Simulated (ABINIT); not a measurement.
Two runs on MoSe2 (P6_3/mmc).

The database entry behind the starting cell has ideal inner coordinates that were not refined, so it need not match the best structure at ambient conditions.

Symmetry: P6_3/mmc, No. 194, hexagonal system. Conventional cell: a = 3.288 Å, b = 3.288 Å, c = 12.900 Å, α = 90.00°, β = 90.00°, γ = 120.00°. Nearest to Mo lie 6 Se at 2.49 Å. Nearest to Se lie 3 Mo at 2.49 Å. Farther neighbours and most contacts between anions are not listed.

```
Mo Se
1.0
     3.28800    0.00000    0.00000
    -1.64400    2.84749    0.00000
     0.00000    0.00000   12.90000
Mo Se
2 4
Direct
  0.33333 0.66667 0.25000
  0.66667 0.33333 0.75000
  0.33333 0.66667 0.62500
  0.66667 0.33333 0.12500
  0.33333 0.66667 0.87500
  0.66667 0.33333 0.37500
```

The cell and positions come from the Crystallography Open Database and are kept as given unless a step says otherwise.

The first (ABINIT, G0W0 on PBE, norm-conserving files, 3×3×1 mesh, 148 bands, screening to 103.4 eV, Godby-Needs plasmon pole) moved the gap on the mesh from 0.89 eV to 1.47 eV.

Q: What gap does the second give (ABINIT, evGW0 on PBE, norm-conserving files, 3×3×1 mesh, 148 bands, screening to 103.4 eV, Godby-Needs plasmon pole, carried to self-consistency)?

1.54 eV, that is +0.07 eV from the first. Updating the levels in G widens the gap a little.

The 3×3×1 mesh is coarse for this cell, which bears on the long-range parts of exchange and screening.

The many-body steps are scalar-relativistic: spin-orbit coupling is not in them.

Wall times in the study that this comes from, which may hold more runs than are used here (ABINIT, PBE, MoSe2, 6 atoms, cutoff 48 Ha), on shared hosts:

| run | k-mesh | bands | screening cutoff | frequencies | hardware | runs | wall time |
| --- | --- | --- | --- | --- | --- | --- | --- |
| SCF | 6×6×2 | – | – | – | 4 MPI ranks of Arm Neoverse V1 | 1 | 3.6 min |
| states at fixed density | 3×3×1 | 162 | – | – | 3 MPI ranks of Arm Neoverse V1 | 1 | 1.7 min |
| screening | 3×3×1 | 148 | 3.8 Ha | plasmon pole | 4 MPI ranks of Arm Neoverse V1 | 1 | 74 s |
| G0W0 self-energy | 3×3×1 | 148 | 3.8 Ha | plasmon pole | 4 MPI ranks of Arm Neoverse V1 | 1 | 13 s |
| evGW0 self-energy, one cycle | 3×3×1 | 148 | 3.8 Ha | plasmon pole | 4 MPI ranks of Arm Neoverse V1 | 4 | 64 to 65 s each |

Each time is that of one step. Some steps read the files of earlier runs, which need not all be listed here.

[Paths, hosts, dates, memory and timing lines, banners, echoed tables and standing remarks are left out of the program output.]

[Logs are printed without paths, hosts, clocks, repeated set-up lines and the standing remarks that a program may print on its own settings, such as how far it seeks lower states.]

[Runs of the session that timed out or met a known fault of the program may be left out.]

[Hosts, paths, dates, database ids (printed as entryN), source tags and the programs' standing remarks are cut or masked in the printed files.]

[G0W0 gaps are taken among the corrected bands and points alone; a level outside them can change the order at an edge.]

[Where the unnamed code stands beside ABINIT at settings called matched, ABINIT's density can come from a denser mesh and the files from another edition; pairs whose starting gaps differed by over 0.03 eV were left out, so agreement reads better than it is.]
